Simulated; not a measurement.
An input for the program (As2S3 (layers cut from the bulk crystal)):

```yaml
crystal:
  lattice:
    - [5.8670949069, -0.0055456999, 0.0]
    - [0.0131531213, 8.6120453409, 0.0]
    - [0.0, 0.0, 28.3]
  atoms:
    - { symbol: S, position: [0.3059733602, 0.7711506235, 0.4548372078] }
    - { symbol: S, position: [0.0618591144, 0.270539523, 0.4552225874] }
    - { symbol: As, position: [0.9578112768, 0.8769933328, 0.4720284003] }
    - { symbol: As, position: [0.4099828335, 0.376512334, 0.4722576908] }
    - { symbol: S, position: [0.8056826654, 0.6475102127, 0.4987652584] }
    - { symbol: S, position: [0.5620317576, 0.1475689086, 0.4995567702] }
    - { symbol: As, position: [0.4656035102, 0.7323182814, 0.5275858477] }
    - { symbol: As, position: [0.9030887977, 0.2315797138, 0.5280450247] }
    - { symbol: S, position: [0.0153490703, 0.9834420927, 0.5451627922] }
    - { symbol: S, position: [0.3521391439, 0.4848432675, 0.5451068032] }
  periodic: [true, true, false]
kpoints:
  mp_grid: { grid: [2, 2, 1] }
hamiltonian:
  xc: pbe
  pseudopotentials: { kind: paw, paw: { folder: soft_1 } }
scf:
  occupations: { method: fixed }
gw:
  n_empty_bands: 455
  ecut_chi: 27.0
  qp_bands: [v3, c3]
  qp_kpoints: band_edges
  screening: { model: godby_needs }
```

```sh
dft run input.yaml --threads 4 --pin off --max-ram 17510MiB --backend cpu --events-out ev --progress --plain --runs-dir out
```

**Question.** Estimate wall time and host memory on 4 threads of Arm Neoverse V1, shared host.

It took 3.8 min; on shared hardware allow 1.9 min to 7.5 min. Peak host memory was 8.0 GiB. The sizes that set the cost: 27981 plane waves a state, 4 irreducible k points, 503 bands summed, 469 plane waves in the screening and 11 SCF cycles.

The screening grows as filled bands × empty bands × pairs of k points, times the square of the screening basis for the matrix.

[Paths, hosts, dates, memory and timing lines, banners, echoed tables and standing remarks are left out of the program output.]

[Logs are printed without paths, hosts, clocks, repeated set-up lines and the standing remarks that a program may print on its own settings, such as how far it seeks lower states.]

[Runs of the session that timed out or met a known fault of the program may be left out.]

[Cells called generated may have been cut or substituted from an entry of the Crystallography Open Database or the Materials Project.]

[Hosts, paths, dates, database ids (printed as entryN), source tags and the programs' standing remarks are cut or masked in the printed files.]
